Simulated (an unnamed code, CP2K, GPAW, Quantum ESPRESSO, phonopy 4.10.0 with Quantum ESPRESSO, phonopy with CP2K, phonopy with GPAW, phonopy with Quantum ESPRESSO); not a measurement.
# GaP (F-43m): zone-centre modes from displaced atoms

Aim: the zone-centre modes of GaP (F-43m) from the forces on displaced atoms, in more than one program.

Program: Quantum ESPRESSO 7.5. Level of theory: DFT PBE, scalar-relativistic, plane waves, PseudoDojo norm-conserving pseudopotentials (first level). Results are calculated unless marked as measured.

## 1. The starting structure

Symmetry: F-43m, No. 216, cubic system. Conventional cell: a = 5.451 Å, b = 5.451 Å, c = 5.451 Å, α = 90.00°, β = 90.00°, γ = 90.00°. Nearest to Ga lie 4 P at 2.36 Å. Nearest to P lie 4 Ga at 2.36 Å. Farther neighbours are not listed.

## 2. A probe with smearing

A cheap run with smearing and empty bands tells whether the crystal has a gap, which sets the smearing width and the k meshes later on.

This step: DFT PBE, scalar-relativistic, plane waves, PAW; PAW set soft_1 (unnamed code).

input.yaml

```yaml
crystal:
  lattice:
    - [0.0, 2.72525, 2.72525]
    - [2.72525, 0.0, 2.72525]
    - [2.72525, 2.72525, 0.0]
  atoms:
    - { symbol: Ga, position: [0.0, 0.0, 0.0] }
    - { symbol: P, position: [0.25, 0.25, 0.25] }
kpoints:
  mp_grid: { grid: [6, 6, 6] }
hamiltonian:
  xc: pbe
  pseudopotentials: { kind: paw, paw: { folder: soft_1 } }
scf:
  occupations: { method: gaussian, width: 0.1 }
output:
  forces: true
  stress: true
  eigenvalues: true
```

Command:

```console
> dft run input.yaml --threads 4 --pin off --max-ram 9216MiB --backend cpu --events-out ev --progress --plain --runs-dir out
```

Numbers of over 12 decimals in the logs are rounded to 6 here.

What it wrote:

```text
Engine: dft, aarch64-unknown-linux-gnu
Pseudopotentials: kind: paw
Pseudopotential: Ga, paw, valence charge 13, recommended cutoff 420 eV (normal), soft_1/Ga.paw
Pseudopotential: P, paw, valence charge 5, recommended cutoff 420 eV (normal), soft_1/P.paw
Functional definition: PBE
  parameter kappa = 0.804
  parameter beta = 0.066725
  exchange = pbe_x(kappa = kappa, mu = beta*pi^2/3)
  correlation = pbe_c(beta = beta)
Crystal: 2 atoms, lattice volume = 40.481 Å³
Basis set: ecut = 420 eV, 749 PW (Γ), exchange–correlation on 54×54×54 points (8 copies of the dense FFT grid, shifted against one another)
Bands: 13, of which v1, the nominal top of the filled ones, is band 9 counted from 1 (8 counted from 0)
Symmetry: 24 space group operations
Space group: F-43m (ITA 216), of the structure as read, at distance tolerance 3.4e-5 Å
k-points: 16 of 216 (time reversal used)
[...]
E_aug_tail   = -0.000212  (compensation charges beyond the density's cutoff)
  E_ewald      = -1312.644944
  E_smearing   = -0.000000  (= −TS)
  E_closure    = 0.000000  (closes the sum)
  Σ components = -4539.539193   (vs F -4539.539193, Δ=0.00e0)
--- Forces (eV/Å), atoms counted from 1 ---
  atom   1  Ga    -0.00000000     0.00000000     0.00000000
  atom   2  P     -0.00000000     0.00000000     0.00000000
  max |Σ_I F_I| component: 3.19e-16 eV/Å
--- Stress (GPa, compression-positive) ---
        2.554168       0.000000      -0.000000
        0.000000       2.554168       0.000000
        0.000000       0.000000       2.554168
  P = ⅓ Tr σ = 2.5542 GPa (25.542 kbar)
--- Band table (eV; the first three rows and the last of 16) ---
  k-point 0: bands = [... 5 lower, -5.4139, 7.0788, 7.0788, 7.0788, 8.9069, 10.9607, 10.9607, 10.9607]
  k-point 1: bands = [... 5 lower, -5.0574, 4.6919, 6.7077, 6.7077, 9.4924, 11.5091, 11.5091, 12.1044]
  k-point 2: bands = [... 5 lower, -4.1096, 1.8715, 6.1715, 6.1715, 8.9772, 11.8859, 11.8859, 14.6761]
  k-point 15: bands = [... 5 lower, -2.3773, 0.4726, 3.7027, 3.8151, 10.5542, 10.7246, 14.6266, 14.6495]
[key lines of the parts left out:]
SCF converged after 7 iterations
Free energy (F): -4539.539193 eV
Fermi energy:    7.904013 eV
```

Run time: 0.51 s. Hardware: 4 threads of Arm Neoverse V1, shared host; peak memory 0.26 GiB.

Worked out from the results:

| Item | Value |
| --- | --- |
| pressure | 2.554 GPa |
| gap on the k-mesh | 1.651 eV |
| volume per atom | 20.24 Å³ |

A gap of 1.7 eV opens on this mesh, so the crystal is taken as an insulator; the start stands at 2.6 GPa.

## 3. Relaxing the cell, Quantum ESPRESSO PBE

A level has its own equilibrium cell, which is sought here; levels that aren't relaxed below take the first one's cell. Plane waves with PseudoDojo NC potentials: the basis doesn't move with the atoms and converges with the cutoff.

This step: DFT PBE, scalar-relativistic, plane waves, PseudoDojo norm-conserving pseudopotentials (Quantum ESPRESSO 7.5).

relax.py

```python
import os
import numpy as np
from ase.io import read, write
from ase.calculators.espresso import Espresso, EspressoProfile
from ase.constraints import FixSymmetry
from ase.optimize import BFGS
from ase.filters import FrechetCellFilter

def calculator(label):
    return Espresso(profile=EspressoProfile(command='mpirun -n 4 pw.x -nk 4', pseudo_dir=os.path.abspath('pseudo')), directory=label,
                    pseudopotentials={'Ga': 'Ga.upf', 'P': 'P.upf'}, kpts=(8, 8, 8),
                    input_data=dict(ecutwfc=84.0, ecutrho=336.0, occupations='smearing', smearing='gaussian', degauss=0.002, conv_thr=1e-10,
                                    mixing_beta=0.7, electron_maxstep=200, tprnfor=True, tstress=True, disk_io='none'))

atoms = read('POSCAR')
atoms.set_constraint(FixSymmetry(atoms, symprec=1e-3))
atoms.calc = calculator('relax')
opt = BFGS(FrechetCellFilter(atoms), trajectory='relax.traj')
if not opt.run(fmax=0.002, steps=80):
    raise RuntimeError('relaxation not converged')
print('cell', atoms.cell.cellpar().round(4), 'volume per atom', round(atoms.get_volume() / len(atoms), 4))
```

POSCAR

```
Ga P 
 1.0000000000000000
     0.0000000000000000    2.7252500000000000    2.7252500000000000
     2.7252500000000000    0.0000000000000000    2.7252500000000000
     2.7252500000000000    2.7252500000000000    0.0000000000000000
 Ga  P  
   1   1
Direct
  0.0000000000000000  0.0000000000000000 -0.0000000000000000
  0.2500000000000000  0.2500000000000000  0.2500000000000000
```

Command:

```console
> python relax.py
```

What it wrote:

```text
[clock times left out]
Step          Energy          fmax
BFGS:    0    -2270.209267        0.328674
BFGS:    1    -2270.213382        0.253123
BFGS:    2    -2270.219577        0.009945
BFGS:    3    -2270.219587        0.000288
cell [ 3.8949  3.8949  3.8949 60.     60.     60.    ] volume per atom 20.8903
```

The steps of the relaxation:

```csv
step,energy less that of the first step (eV),volume (Å³)
1,0.0000,40.48
2,-0.0041,40.77
3,-0.0103,41.74
4,-0.0103,41.78
```

```csv
"conventional cell, symmetrised",before,after,change
a (Å),5.451,5.508,+1.1 %
b (Å),5.451,5.508,+1.1 %
c (Å),5.451,5.508,+1.1 %
volume (Å³/atom),20.24,20.89,+3.2 %
```

Final coordinates:

```
Ga P
1.0
     0.00000    2.75411    2.75411
     2.75411    0.00000    2.75411
     2.75411    2.75411    0.00000
Ga P
1 1
Direct
  0.00000 0.00000 0.00000
  0.25000 0.25000 0.25000
```

Worked out from the results:

* volume per atom: 20.89 Å³

The cutoff is raised for this step, since the stress converges more slowly than the forces and a low one would shrink the cell.

## 4. Displaced cells, Quantum ESPRESSO PBE (own cell)

At the zone centre all cells move alike, so single atoms of the unit cell are moved, by 0.01 Å along the few directions that symmetry leaves unlike.

forces.py

```python
import os
import numpy as np
from ase.io import read, write
from ase.calculators.espresso import Espresso, EspressoProfile
from glob import glob

def calculator(label):
    return Espresso(profile=EspressoProfile(command='mpirun -n 4 pw.x -nk 4', pseudo_dir=os.path.abspath('pseudo')), directory=label,
                    pseudopotentials={'Ga': 'Ga.upf', 'P': 'P.upf'}, kpts=(8, 8, 8),
                    input_data=dict(ecutwfc=72.0, ecutrho=288.0, occupations='smearing', smearing='gaussian', degauss=0.002, conv_thr=1e-10,
                                    mixing_beta=0.7, electron_maxstep=200, tprnfor=True, tstress=False, disk_io='none'))

forces = []
for name in sorted(glob('POSCAR-*')):
    atoms = read(name, format='vasp')
    atoms.calc = calculator(name.replace('POSCAR', 'disp'))
    forces.append(atoms.get_forces())
    print(name, 'energy', round(atoms.get_potential_energy(), 6), 'eV  largest force', round(float(abs(forces[-1]).max()), 5), 'eV/A', flush=True)
np.save('forces.npy', np.array(forces))
```

POSCAR

```
Ga P 
 1.0000000000000000
     0.0000000000000000    2.7541119999999997    2.7541120000000001
     2.7541120000000001    0.0000000000000000    2.7541119999999992
     2.7541120000000001    2.7541119999999992    0.0000000000000000
 Ga  P  
   1   1
Direct
  0.0000000000000000  0.0000000000000000  0.0000000000000000
  0.2500000000000000  0.2500000000000001  0.2500000000000000
```

displace.py

```python
import phonopy
from phonopy.interface.calculator import read_crystal_structure, write_supercells_with_displacements

cell, info = read_crystal_structure('POSCAR', interface_mode='vasp')
ph = phonopy.Phonopy(cell, supercell_matrix=[1, 1, 1], primitive_matrix='P')
ph.generate_displacements(distance=0.01)
write_supercells_with_displacements('vasp', ph.supercell, ph.supercells_with_displacements)
ph.save('phonopy_disp.yaml')
print(len(ph.supercells_with_displacements), 'displaced supercells of', len(ph.supercell), 'atoms')
```

Command:

```console
> python displace.py
> python forces.py
```

What it wrote:

```text
POSCAR-001 energy -2270.206572 eV  largest force 0.06637 eV/A
POSCAR-002 energy -2270.206572 eV  largest force 0.06636 eV/A
```

The largest force component is 0.066 eV/Å.

## 5. Force constants by phonopy, Quantum ESPRESSO PBE (own cell)

Forces over shifts give the constants, symmetry fills in the rest, and the drift of the forces is removed so that the acoustic modes vanish at Γ.

phonons.py

```python
import numpy as np
import phonopy

ph = phonopy.load('phonopy_disp.yaml', produce_fc=False, is_nac=False)
f = np.load('forces.npy')
ph.forces = f - f.mean(axis=1, keepdims=True)
ph.produce_force_constants()
ph.symmetrize_force_constants()
ph.run_qpoints([[0, 0, 0]])
print('THz', np.round(ph.qpoints.frequencies[0], 3))
ph.set_irreps([0, 0, 0], degeneracy_tolerance=0.05)
ph.show_irreps()
```

Command:

```console
> python phonons.py
```

What it wrote:

```text
THz [ 0.     0.     0.    10.342 10.342 10.342]

-------------------------------
  Irreducible representations
-------------------------------
q-point: [0. 0. 0.]
Point group: -43m
Point group at q-point: -43m

Original rotation matrices:

     1         2         3         4         5         6
 --------  --------  --------  --------  --------  --------
  1  0  0   0  1  0   0  0  1  -1 -1 -1  -1 -1 -1   1  0  0
  0  1  0   0  0  1  -1 -1 -1   1  0  0   0  0  1  -1 -1 -1
  0  0  1  -1 -1 -1   1  0  0   0  1  0   0  1  0   0  0  1

     7         8         9        10        11        12
 --------  --------  --------  --------  --------  --------
  0  1  0   0  0  1  -1 -1 -1   1  0  0   0  1  0   0  0  1
  1  0  0   0  1  0   1  0  0   0  1  0   0  0  1  -1 -1 -1
 -1 -1 -1   1  0  0   0  0  1  -1 -1 -1   1  0  0   0  1  0

    13        14        15        16        17        18
 --------  --------  --------  --------  --------  --------
  1  0  0   0  1  0   0  0  1  -1 -1 -1   0  1  0   0  0  1
 -1 -1 -1   1  0  0   0  1  0   0  0  1  -1 -1 -1   1  0  0
  0  1  0   0  0  1  -1 -1 -1   1  0  0   0  0  1  -1 -1 -1

    19        20        21        22        23        24
 --------  --------  --------  --------  --------  --------
 -1 -1 -1   1  0  0   0  0  1  -1 -1 -1   1  0  0   0  1  0
  0  1  0   0  0  1   1  0  0   0  1  0   0  0  1  -1 -1 -1
  1  0  0   0  1  0   0  1  0   0  0  1  -1 -1 -1   1  0  0

Transformation matrix:

 0.000  0.500  0.500
-0.500 -0.500  0.000
 0.500 -0.000  0.500

Rotation matrices after transformation matrix:

     E        S4        C2        S4        C2        sgd
 --------  --------  --------  --------  --------  --------
  1  0  0   0  1  0  -1  0  0   0 -1  0   1  0  0   0  1  0
  0  1  0  -1  0  0   0 -1  0   1  0  0   0 -1  0   1  0  0
  0  0  1   0  0 -1   0  0  1   0  0 -1   0  0 -1   0  0  1

    C2        sgd       C3        sgd       C3        S4
 --------  --------  --------  --------  --------  --------
 -1  0  0   0 -1  0   0  0  1   0  0 -1   0  0  1   0  0 -1
  0  1  0  -1  0  0   1  0  0   0  1  0  -1  0  0   0 -1  0
  0  0 -1   0  0  1   0  1  0  -1  0  0   0 -1  0   1  0  0

    C3        sgd       C3        S4        C3        S4
 --------  --------  --------  --------  --------  --------
  0  0 -1   0  0  1   0  0 -1   0  0  1   0  1  0  -1  0  0
  1  0  0   0  1  0  -1  0  0   0 -1  0   0  0  1   0  0 -1
  0 -1  0   1  0  0   0  1  0  -1  0  0   1  0  0   0  1  0

    C3        sgd       C3        sgd       C3        S4
 --------  --------  --------  --------  --------  --------
  0 -1  0   1  0  0   0 -1  0   1  0  0   0  1  0  -1  0  0
  0  0  1   0  0 -1   0  0 -1   0  0  1   0  0 -1   0  0  1
 -1  0  0   0 -1  0   1  0  0   0  1  0  -1  0  0   0 -1  0

Character table:

  1 (  -0.000): T2
    ( 3,   0.0) ( 1, 180.0) ( 1, 180.0) ( 1, 180.0) ( 1, 180.0) ( 1,   0.0)
    ( 1, 180.0) ( 1,   0.0) ( 0,   0.0) ( 1,   0.0) ( 0,   0.0) ( 1, 180.0)
    ( 0,   0.0) ( 1,   0.0) ( 0,   0.0) ( 1, 180.0) ( 0,   0.0) ( 1, 180.0)
    ( 0,   0.0) ( 1,   0.0) ( 0,   0.0) ( 1,   0.0) ( 0,   0.0) ( 1, 180.0)

  4 (  10.342): T2
    ( 3,   0.0) ( 1, 180.0) ( 1, 180.0) ( 1, 180.0) ( 1, 180.0) ( 1,   0.0)
    ( 1, 180.0) ( 1,   0.0) ( 0,   0.0) ( 1,   0.0) ( 0,   0.0) ( 1, 180.0)
    ( 0,   0.0) ( 1,   0.0) ( 0,   0.0) ( 1, 180.0) ( 0,   0.0) ( 1, 180.0)
    ( 0,   0.0) ( 1,   0.0) ( 0,   0.0) ( 1,   0.0) ( 0,   0.0) ( 1, 180.0)
```

Worked out from the results:

```yaml
highest_optical_zone_centre_mode_no_lo_to_term: 345.0 cm⁻¹
lowest_optical_zone_centre_mode: 345.0 cm⁻¹
```

No LO-TO term; unit eigenvectors of the mass-weighted matrix. Modes at Γ, with each element's share of the kinetic energy:

| mode | frequency (cm⁻¹) | symmetry | Ga % | P % |
| --- | --- | --- | --- | --- |
| 1 | 0.0 | T2 | 69 | 31 |
| 2 | 0.0 | T2 | 69 | 31 |
| 3 | 0.0 | T2 | 69 | 31 |
| 4 | 345.0 | T2 | 31 | 69 |
| 5 | 345.0 | T2 | 31 | 69 |
| 6 | 345.0 | T2 | 31 | 69 |

Displacements in mode 5 (345.0 cm⁻¹), the largest set to 1:
```
Ga1 -0.44  0.00  0.00
P2   1.00  0.00  0.00
```

The lowest optical mode at Γ lies at 345 cm⁻¹.

## 6. Relaxing the cell, GPAW PBE

A level has its own equilibrium cell, which is sought here; levels that aren't relaxed below take the first one's cell. Plane waves don't move with the atoms and converge with the cutoff; the PAW setups add fixed atomic parts.

This step: DFT PBE, scalar-relativistic, plane waves, GPAW PAW setups (GPAW 26.7.0).

relax.py

```python
import os
import numpy as np
from ase.io import read, write
from gpaw import GPAW, PW, FermiDirac
from ase.constraints import FixSymmetry
from ase.optimize import BFGS
from ase.filters import FrechetCellFilter

def calculator(label):
    return GPAW(mode=PW(650), xc='PBE', kpts={'size': (8, 8, 8), 'gamma': True}, occupations=FermiDirac(0.01),
                convergence={'forces': 1e-4, 'density': 1e-7}, maxiter=200, txt=label + '.txt')

atoms = read('POSCAR')
atoms.set_constraint(FixSymmetry(atoms, symprec=1e-3))
atoms.calc = calculator('relax')
opt = BFGS(FrechetCellFilter(atoms), trajectory='relax.traj')
if not opt.run(fmax=0.002, steps=80):
    raise RuntimeError('relaxation not converged')
print('cell', atoms.cell.cellpar().round(4), 'volume per atom', round(atoms.get_volume() / len(atoms), 4))
```

POSCAR is that of step 4.

Command:

```console
> mpirun -n 4 gpaw python relax.py
```

What it wrote:

```text
[clock times left out]
Step          Energy          fmax
BFGS:    0       -9.062885        0.209591
BFGS:    1       -9.064564        0.160165
BFGS:    2       -9.067004        0.003982
BFGS:    3       -9.067010        0.000078
cell [ 3.9202  3.9202  3.9202 60.     60.     60.    ] volume per atom 21.2999
cell [ 3.9202  3.9202  3.9202 60.     60.     60.    ] volume per atom 21.2999
cell [ 3.9202  3.9202  3.9202 60.     60.     60.    ] volume per atom 21.2999
cell [ 3.9202  3.9202  3.9202 60.     60.     60.    ] volume per atom 21.2999
```

Relaxation path:

```csv
step,energy less that of the first step (eV),volume (Å³)
1,0.0000,41.78
2,-0.0017,41.97
3,-0.0041,42.58
4,-0.0041,42.60
```

```csv
"conventional cell, symmetrised",before,after,change
a (Å),5.508,5.544,+0.6 %
b (Å),5.508,5.544,+0.6 %
c (Å),5.508,5.544,+0.6 %
volume (Å³/atom),20.89,21.30,+2.0 %
```

The relaxed structure:

```cif
data_structure
_symmetry_space_group_name_H-M 'P 1'
_symmetry_Int_Tables_number 1
_cell_length_a 3.9202
_cell_length_b 3.9202
_cell_length_c 3.9202
_cell_angle_alpha 60.000
_cell_angle_beta 60.000
_cell_angle_gamma 60.000
_cell_volume 42.60
loop_
_atom_site_label
_atom_site_type_symbol
_atom_site_fract_x
_atom_site_fract_y
_atom_site_fract_z
_atom_site_occupancy
Ga1 Ga 0.00000 0.00000 0.00000 1
P2 P 0.25000 0.25000 0.25000 1
```

Numbers from this step:

| Quantity | Value |
| --- | --- |
| volume per atom | 21.30 Å³ |

Its volume is 2.0 % above that of the first level. The cutoff is raised for this step, since the stress converges more slowly than the forces and a low one would shrink the cell.

## 7. Forces on displaced atoms, GPAW PBE (own cell)

forces.py

```python
import os
import numpy as np
from ase.io import read, write
from gpaw import GPAW, PW, FermiDirac
from glob import glob
from ase.parallel import parprint, world

def calculator(label):
    return GPAW(mode=PW(500), xc='PBE', kpts={'size': (8, 8, 8), 'gamma': True}, occupations=FermiDirac(0.01),
                convergence={'forces': 1e-4, 'density': 1e-7}, maxiter=200, txt=label + '.txt')

forces = []
for name in sorted(glob('POSCAR-*')):
    atoms = read(name, format='vasp')
    atoms.calc = calculator(name.replace('POSCAR', 'disp'))
    forces.append(atoms.get_forces())
    parprint(name, 'energy', round(atoms.get_potential_energy(), 6), 'eV  largest force', round(float(abs(forces[-1]).max()), 5), 'eV/A', flush=True)
if world.rank == 0:
    np.save('forces.npy', np.array(forces))
```

POSCAR

```
Ga P 
 1.0000000000000000
     0.0000000000000000    2.7719948000000012    2.7719948000000008
     2.7719947999999999    0.0000000000000000    2.7719948000000008
     2.7719947999999999    2.7719948000000008    0.0000000000000000
 Ga  P  
   1   1
Direct
  0.0000000000000000  0.0000000000000000  0.0000000000000000
  0.2499999999999999  0.2500000000000001  0.2500000000000000
```

displace.py is that of step 4.

Command:

```console
> python displace.py
> mpirun -n 4 gpaw python forces.py
```

What it wrote:

```text
POSCAR-001 energy -9.065133 eV  largest force 0.06943 eV/A
POSCAR-002 energy -9.065133 eV  largest force 0.06943 eV/A
```

Worked out from the results:

```
net force left over, by displaced cell : 0, 0 eV/Å
```

The largest force component is 0.069 eV/Å.

(Part 1 of 2 ends here.)

[Host names and launcher messages were left out of these logs when they were recorded.]

[Logs are printed without paths, hosts, clocks, repeated set-up lines and the standing remarks that a program may print on its own settings, such as how far it seeks lower states.]

[Hosts, paths, dates, database ids (printed as entryN), source tags and the programs' standing remarks are cut or masked in the printed files.]
